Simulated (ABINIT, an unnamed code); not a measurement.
**Converging GW for Rb2SiF6 (Fm-3m) in ABINIT**

What does each rung of G0W0 on Rb2SiF6 (Fm-3m) cost, and what does it buy?

Method: LDA and many-body steps on it, plane waves, in ABINIT 10.8.3.

### Step 1. Starting point

The structure is cubic, space group Fm-3m (No. 225). Conventional cell: a = 8.353 Å, b = 8.353 Å, c = 8.353 Å, α = 90.00°, β = 90.00°, γ = 90.00°. Nearest to Rb lie 12 F at 2.98 Å. Si has 6 F at 1.70 Å nearest. Nearest to F lie 1 Si at 1.70 Å and 4 Rb at 2.98 Å. Farther neighbours and most contacts between anions are not listed.

The cell and positions are those that the Materials Project relaxed with its own functionals (PBE, PBE+U or r2SCAN), kept fixed.

### Step 2. Empty states on the mesh, 2×2×2 mesh, 294 bands

This step: ABINIT 10.8.3; DFT, LDA, plane waves, norm-conserving pseudopotentials.

The sums over transitions need many empty states on a uniform mesh; this step solves for them.

The input, run.abi:

```
acell 3*1.0 Angstrom
rprim 
  -0.000000000000 4.176641685600 4.176641685600
  4.176641685600 -0.000000000000 4.176641685600
  4.176641685600 4.176641685600 -0.000000000000
ntypat 3
znucl 37 14 9
natom 9
typat 1 1 2 3 3 3 3 3 3
xred 
  0.750000000000 0.750000000000 0.750000000000
  0.250000000000 0.250000000000 0.250000000000
  0.000000000000 0.000000000000 0.000000000000
  0.796226170000 0.203773830000 0.796226170000
  0.203773830000 0.203773830000 0.796226170000
  0.796226170000 0.796226170000 0.203773830000
  0.203773830000 0.796226170000 0.203773830000
  0.203773830000 0.796226170000 0.796226170000
  0.796226170000 0.203773830000 0.203773830000
pp_dirpath "pseudos"
pseudos "Rb.upf, Si.upf, F.upf"
ecut 36
ngkpt 2 2 2
nshiftk 1
shiftk 0 0 0
kptopt 1
chksymbreak 0
iscf -2
irdden 1
istwfk *1
nband 294
nbdbuf 26
tolwfr 1e-09
nstep 60
prtvol 0
indata_prefix "in"
outdata_prefix "out"
tmpdata_prefix "tmp"
```

Launch:

```bash
$ OMP_NUM_THREADS=1 mpirun -n 3 abinit run.abi > log
```

Numbers of over 12 decimals in the logs are rounded to 6 here.

The log of the run:

```text
.Version 10.8.3 of ABINIT. v10.8.2 released Aug 2026.

 Symmetries : space group Fm -3 m (#225); Bravais cF (face-center cubic)
[... echo of the input left out ...]
== DATASET  1 ==================================================================
-   mpi_nproc: 3, omp_nthreads: 1 (-1 if OMP is not activated)

--- !DatasetInfo
iteration_state: {dtset: 1, }
dimensions: {natom: 9, nkpt: 3, mband: 294, nsppol: 1, nspinor: 1, nspden: 1, mpw: 10190, }
cutoff_energies: {ecut:  36.0, pawecutdg:  -1.0, }
[...]
2.85269    2.85269    2.85269    2.88365    2.88365    2.88365    2.88937    2.89073
   2.89073    2.89074    2.89771    2.89771    2.89772    2.94472    2.96593    2.96634
   2.96761    2.97136    2.97196    2.98054    2.98557    2.98874
 prteigrs : prtvol=0 or 1, do not print more k-points.

== END DATASET(S) ==============================================================
================================================================================

 -outvars: echo values of variables after computation  --------
            nband         294
             nkpt           3
          spgroup         225
 [... the other variables as echoed above ...]

 Calculation completed.
```

Run time: 5.1 min. Hardware: 3 MPI ranks of Intel Xeon Platinum 8259CL at 2.50GHz (Skylake/Cascade Lake), shared host; peak memory 0.47 GiB.

This step gave:

```
gap                                                           : 7.149 eV
k of the valence top                                          : 0, 0, 0
k of the conduction bottom                                    : 0, 0, 0
least direct gap                                              : 7.149 eV
k points computed                                             : 3
lowest point of the top converged band, above the valence top : 77.9976 eV
```

On this mesh the gap is 7.149 eV.

The density comes from a self-consistent run that is not shown.

### Step 3. Screening, 2×2×2 mesh, 61 bands, screening to 62.6 eV

The RPA dielectric matrix is built and inverted for each q.

This step: RPA screening on LDA, plane waves, norm-conserving pseudopotentials.

run.abi: that of step 2 with these lines changed.

```diff
@@ -27,10 +27,11 @@
 chksymbreak 0
-iscf -2
-irdden 1
 istwfk *1
-nband 294
-nbdbuf 26
-tolwfr 1e-09
-nstep 60
-prtvol 0
+occopt 1
+irdwfk 1
+optdriver 3
+nband 61
+ecuteps 2.3
+inclvkb 2
+awtr 1
+symchi 1
 indata_prefix "in"
```

Launch:

```bash
$ OMP_NUM_THREADS=1 mpirun -n 4 abinit run.abi > log
```

The log of the run:

```text
.Version 10.8.3 of ABINIT. v10.8.2 released Aug 2026.

 Symmetries : space group Fm -3 m (#225); Bravais cF (face-center cubic)
[... echo of the input left out ...]
== DATASET  1 ==================================================================
-   mpi_nproc: 4, omp_nthreads: 1 (-1 if OMP is not activated)

--- !DatasetInfo
iteration_state: {dtset: 1, }
dimensions: {natom: 9, nkpt: 3, mband: 61, nsppol: 1, nspinor: 1, nspden: 1, mpw: 10190, }
cutoff_energies: {ecut:  36.0, pawecutdg:  -1.0, }
electrons: {nelect:   6.40000000E+01, charge:   0.00000000E+00, occopt:   1.00000000E+00, tsmear:   1.00000000E-02, }

 SCREENING: Calculation of the susceptibility and dielectric matrices

 Based on a program developped by R.W. Godby, V. Olevano, G. Onida, and L. Reining.
 Incorporated in ABINIT by V. Olevano, G.-M. Rignanese, and M. Torrent.
.Using double precision arithmetic ; gwpc =  8

[... cell and pseudopotentials left out ...]
--------------------------------------------------------------------------------

 ==== K-mesh for the wavefunctions ====
 Number of points in the irreducible wedge :     3
[... list of points left out ...]
 Together with 48 symmetry operations and time-reversal symmetry
 yields     8 points in the full Brillouin Zone.

 ==== Q-mesh for the screening function ====
 Number of points in the irreducible wedge :     3
[... list of points left out ...]
 Together with 48 symmetry operations and time-reversal symmetry
 yields     8 points in the full Brillouin Zone.

 setmesh: FFT mesh size selected  =    40x   40x   40
          total number of points  =        64000

 vcoul_init : cutoff-mode = AUXILIARY_FUNCTION
 q-points for optical limit:   1
     1)      0.000010    0.000020    0.000030

- screening: taking advantage of time-reversal symmetry
- Maximum band index for partially occupied states nbvw = 32
- Remaining bands to be divided among processors   nbcw = 29
- Number of bands treated by each node ~7

 Number of electrons calculated from density =   64.0000; Expected =   64.0000
 average of density, n =  0.065084
 r_s =    1.5422
 omega_plasma =   24.6089 [eV]

 calculating chi0 at frequencies [eV] :
  1    0.000000E+00    0.000000E+00
  2    0.000000E+00    2.460886E+01

--------------------------------------------------------------------------------
  q-point number  1        q = ( 0.000000, 0.000000, 0.000000) [r.l.u.]
--------------------------------------------------------------------------------
[... chi0 elements left out ...]
 For q-point:  0.000010 0.000020 0.000030
  dielectric constant =   1.8170
  dielectric constant without local fields =   1.9707

  Average fulfillment of the sum rule on Im[epsilon] for q-point    1 :     20.37  [%]
[... wings left out ...]
  q-point number  2        q = ( 0.500000, 0.000000, 0.000000) [r.l.u.]
--------------------------------------------------------------------------------
[... chi0 elements left out ...]
  Average fulfillment of the sum rule on Im[epsilon] for q-point    2 :     26.78  [%]

 [... 1 further q-points ...]
```

Elapsed: 20 s, on 4 MPI ranks; peak memory 1.3 GiB.

Numbers from this step:

```yaml
eps_infinity_with_local_fields_on_this_mesh_along_the_program_s_q_direction: 1.817
the_same_without_local_fields: 1.971
plasma_frequency: 24.61 eV
plane_waves_in_the_screening_matrix: 169
```

Local fields lower ε∞ by 8 %. On a Γ-centred mesh this coarse the value itself is usually too large, while a short band sum pulls it down.

### Step 4. 61 bands, 62.6 eV

The self-energy is evaluated for the states that the input lists, and the levels follow from it, in one-shot runs by the linearised quasiparticle equation.

This step: G0W0 on LDA, plane waves, norm-conserving pseudopotentials.

run.abi: that of step 3 with these lines changed.

```diff
@@ -30,8 +30,15 @@
 irdwfk 1
-optdriver 3
+optdriver 4
 nband 61
+gwcalctyp 0
+ecutsigx 36
+symsigma 1
+nkptgw 1
+kptgw 
+  0.0000000000 0.0000000000 0.0000000000
+bdgw 
+  30 35
 ecuteps 2.3
-inclvkb 2
-awtr 1
-symchi 1
+irdscr 1
+ppmodel 1
 indata_prefix "in"
```

The log of the run:

```text
.Version 10.8.3 of ABINIT. v10.8.2 released Aug 2026.

 Symmetries : space group Fm -3 m (#225); Bravais cF (face-center cubic)
[... echo of the input left out ...]
== DATASET  1 ==================================================================
-   mpi_nproc: 4, omp_nthreads: 1 (-1 if OMP is not activated)

--- !DatasetInfo
iteration_state: {dtset: 1, }
dimensions: {natom: 9, nkpt: 3, mband: 61, nsppol: 1, nspinor: 1, nspden: 1, mpw: 10190, }
cutoff_energies: {ecut:  36.0, pawecutdg:  -1.0, }
electrons: {nelect:   6.40000000E+01, charge:   0.00000000E+00, occopt:   1.00000000E+00, tsmear:   1.00000000E-02, }

 SIGMA: Calculation of the GW corrections

 Based on a program developped by R.W. Godby, V. Olevano, G. Onida, and L. Reining.
 Incorporated in ABINIT by V. Olevano, G.-M. Rignanese, and M. Torrent.
.Using double precision arithmetic ; gwpc =  8

[... cell and pseudopotentials left out ...]
--------------------------------------------------------------------------------

 ==== K-mesh for the wavefunctions ====
 Number of points in the irreducible wedge :     3
[... list of points left out ...]
 Together with 48 symmetry operations and time-reversal symmetry
 yields     8 points in the full Brillouin Zone.

 ==== Q-mesh for screening function ====
 Number of points in the irreducible wedge :     3
[... list of points left out ...]
 Together with 48 symmetry operations and time-reversal symmetry
 yields     8 points in the full Brillouin Zone.

 vcoul_init : cutoff-mode = AUXILIARY_FUNCTION
 q-points for optical limit:   1
     1)      0.000010    0.000020    0.000030
 setmesh: FFT mesh size selected  =    64x   64x   64
          total number of points  =       262144

 Number of electrons calculated from density =   64.0000; Expected =   64.0000
 average of density, n =  0.065084
 r_s =    1.5422
 omega_plasma =   24.6089 [eV]

 === KS Band Gaps ===
  >>>> For spin  1
   Minimum direct gap =   7.1488 [eV], located at k-point      :   0.0000  0.0000  0.0000
   Fundamental gap    =   7.1488 [eV], Top of valence bands at :   0.0000  0.0000  0.0000
                                       Bottom of conduction at :   0.0000  0.0000  0.0000
 SIGMA fundamental parameters:
 PLASMON POLE MODEL  1
 number of plane-waves for SigmaX                10081
 number of plane-waves for SigmaC and W            169
 number of plane-waves for wavefunctions         10081
 number of bands                                    61
 number of independent spin polarizations            1
 number of spinorial components                      1
 number of k-points in IBZ                           3
 number of q-points in IBZ                           3
 number of symmetry operations                      48
 number of k-points in BZ                            8
 number of q-points in BZ                            8
 number of frequencies for dSigma/dE                 9
 frequency step for dSigma/dE [eV]                0.25
 number of omega for Sigma on real axis              0
 max omega for Sigma on real axis  [eV]           0.00
 zcut for avoiding poles [eV]                     0.10

 EPSILON^-1 parameters (SCR file):
 dimension of the eps^-1 matrix on file            169
 dimension of the eps^-1 matrix used               169
 number of plane-waves for wavefunctions         10081
 number of bands                                    61
 number of q-points in IBZ                           3
 number of frequencies                               2
 number of real frequencies                          1
 number of imag frequencies                          1

 matrix elements of self-energy operator (all in [eV])

 Perturbative Calculation

--- !SelfEnergy_ee
iteration_state: {dtset: 1, }
kpoint     : [   0.000,    0.000,    0.000, ]
spin       : 1
KS_gap     :    7.149
QP_gap     :   12.415
Delta_QP_KS:    5.266
data: !SigmaeeData |
     Band     E0 <VxcDFT>   SigX SigC(E0)      Z dSigC/dE  Sig(E)    E-E0       E
       30  -2.253 -22.863 -30.402   4.400   0.831  -0.203 -25.472  -2.609  -4.861
       31  -2.253 -22.863 -30.402   4.400   0.831  -0.203 -25.472  -2.609  -4.861
       32  -2.253 -22.863 -30.402   4.400   0.831  -0.203 -25.472  -2.609  -4.861
       33   4.896  -9.567  -4.782  -1.881   0.915  -0.093  -6.909   2.657   7.553
       34   7.486  -9.033  -3.872  -1.586   0.919  -0.088  -5.746   3.286  10.773
       35   7.486  -9.033  -3.872  -1.586   0.919  -0.088  -5.746   3.286  10.773

== END DATASET(S) ==============================================================
================================================================================

 -outvars: echo values of variables after computation  --------
           etotal      0.0000000000E+00
            nband          61
             nkpt           3
          spgroup         225
 [... the other variables as echoed above ...]

 Calculation completed.
```

Run time: 7.4 s. Hardware: 4 MPI ranks; peak memory 1.1 GiB.

This step gave:

```
G0W0 gap on the points computed              : 12.41 eV
starting gap on the mesh                     : 7.149 eV
k of the valence top                         : 0, 0, 0
k of the conduction bottom                   : 0, 0, 0
Z at the valence top                         : 0.831
Z at the conduction bottom                   : 0.915
least direct G0W0 gap on the computed points : 12.41 eV
```

The gap on the mesh goes from 7.15 eV to 12.41 eV, a correction of +5.27 eV.

### Step 5. Screening, 2×2×2 mesh, 128 bands, screening to 114.3 eV

This step: RPA screening on LDA, plane waves, norm-conserving pseudopotentials.

run.abi: that of step 4 with these lines changed.

```diff
@@ -30,15 +30,8 @@
 irdwfk 1
-optdriver 4
-nband 61
-gwcalctyp 0
-ecutsigx 36
-symsigma 1
-nkptgw 1
-kptgw 
-  0.0000000000 0.0000000000 0.0000000000
-bdgw 
-  30 35
-ecuteps 2.3
-irdscr 1
-ppmodel 1
+optdriver 3
+nband 128
+ecuteps 4.2
+inclvkb 2
+awtr 1
+symchi 1
 indata_prefix "in"
```

The log of the run:

```text
.Version 10.8.3 of ABINIT. v10.8.2 released Aug 2026.

 Symmetries : space group Fm -3 m (#225); Bravais cF (face-center cubic)
[... echo of the input left out ...]
== DATASET  1 ==================================================================
-   mpi_nproc: 4, omp_nthreads: 1 (-1 if OMP is not activated)

--- !DatasetInfo
iteration_state: {dtset: 1, }
dimensions: {natom: 9, nkpt: 3, mband: 128, nsppol: 1, nspinor: 1, nspden: 1, mpw: 10190, }
cutoff_energies: {ecut:  36.0, pawecutdg:  -1.0, }
electrons: {nelect:   6.40000000E+01, charge:   0.00000000E+00, occopt:   1.00000000E+00, tsmear:   1.00000000E-02, }

 SCREENING: Calculation of the susceptibility and dielectric matrices

 Based on a program developped by R.W. Godby, V. Olevano, G. Onida, and L. Reining.
 Incorporated in ABINIT by V. Olevano, G.-M. Rignanese, and M. Torrent.
.Using double precision arithmetic ; gwpc =  8

[... cell and pseudopotentials left out ...]
--------------------------------------------------------------------------------

 ==== K-mesh for the wavefunctions ====
 Number of points in the irreducible wedge :     3
[... list of points left out ...]
 Together with 48 symmetry operations and time-reversal symmetry
 yields     8 points in the full Brillouin Zone.

 ==== Q-mesh for the screening function ====
 Number of points in the irreducible wedge :     3
[... list of points left out ...]
 Together with 48 symmetry operations and time-reversal symmetry
 yields     8 points in the full Brillouin Zone.

 setmesh: FFT mesh size selected  =    45x   45x   45
          total number of points  =        91125

 vcoul_init : cutoff-mode = AUXILIARY_FUNCTION
 q-points for optical limit:   1
     1)      0.000010    0.000020    0.000030

- screening: taking advantage of time-reversal symmetry
- Maximum band index for partially occupied states nbvw = 32
- Remaining bands to be divided among processors   nbcw = 96
- Number of bands treated by each node ~24

 Number of electrons calculated from density =   64.0000; Expected =   64.0000
 average of density, n =  0.065084
 r_s =    1.5422
 omega_plasma =   24.6089 [eV]

 calculating chi0 at frequencies [eV] :
  1    0.000000E+00    0.000000E+00
  2    0.000000E+00    2.460886E+01

--------------------------------------------------------------------------------
  q-point number  1        q = ( 0.000000, 0.000000, 0.000000) [r.l.u.]
--------------------------------------------------------------------------------
[... chi0 elements left out ...]
 For q-point:  0.000010 0.000020 0.000030
  dielectric constant =   1.9140
  dielectric constant without local fields =   2.1128

  Average fulfillment of the sum rule on Im[epsilon] for q-point    1 :     42.46  [%]
[... wings left out ...]
  q-point number  2        q = ( 0.500000, 0.000000, 0.000000) [r.l.u.]
--------------------------------------------------------------------------------
[... chi0 elements left out ...]
  Average fulfillment of the sum rule on Im[epsilon] for q-point    2 :     48.28  [%]

 [... 1 further q-points ...]
```

Elapsed: 53 s, on 4 MPI ranks; peak memory 1.9 GiB.

Numbers from this step:

* ε∞ with local fields, on this mesh, along the program's q direction: 1.914
* the same without local fields: 2.113
* plasma frequency: 24.61 eV
* plane waves in the screening matrix: 411

(Part 1 of 2 ends here.)

[Paths, hosts, dates, memory and timing lines, banners, echoed tables and standing remarks are left out of the program output.]

[Logs are printed without paths, hosts, clocks, repeated set-up lines and the standing remarks that a program may print on its own settings, such as how far it seeks lower states.]

[Runs of the session that timed out or met a known fault of the program may be left out.]

[Hosts, paths, dates, database ids (printed as entryN), source tags and the programs' standing remarks are cut or masked in the printed files.]

[G0W0 gaps are taken among the corrected bands and points alone; a level outside them can change the order at an edge.]

[Where the unnamed code stands beside ABINIT at settings called matched, ABINIT's density can come from a denser mesh and the files from another edition; pairs whose starting gaps differed by over 0.03 eV were left out, so agreement reads better than it is.]
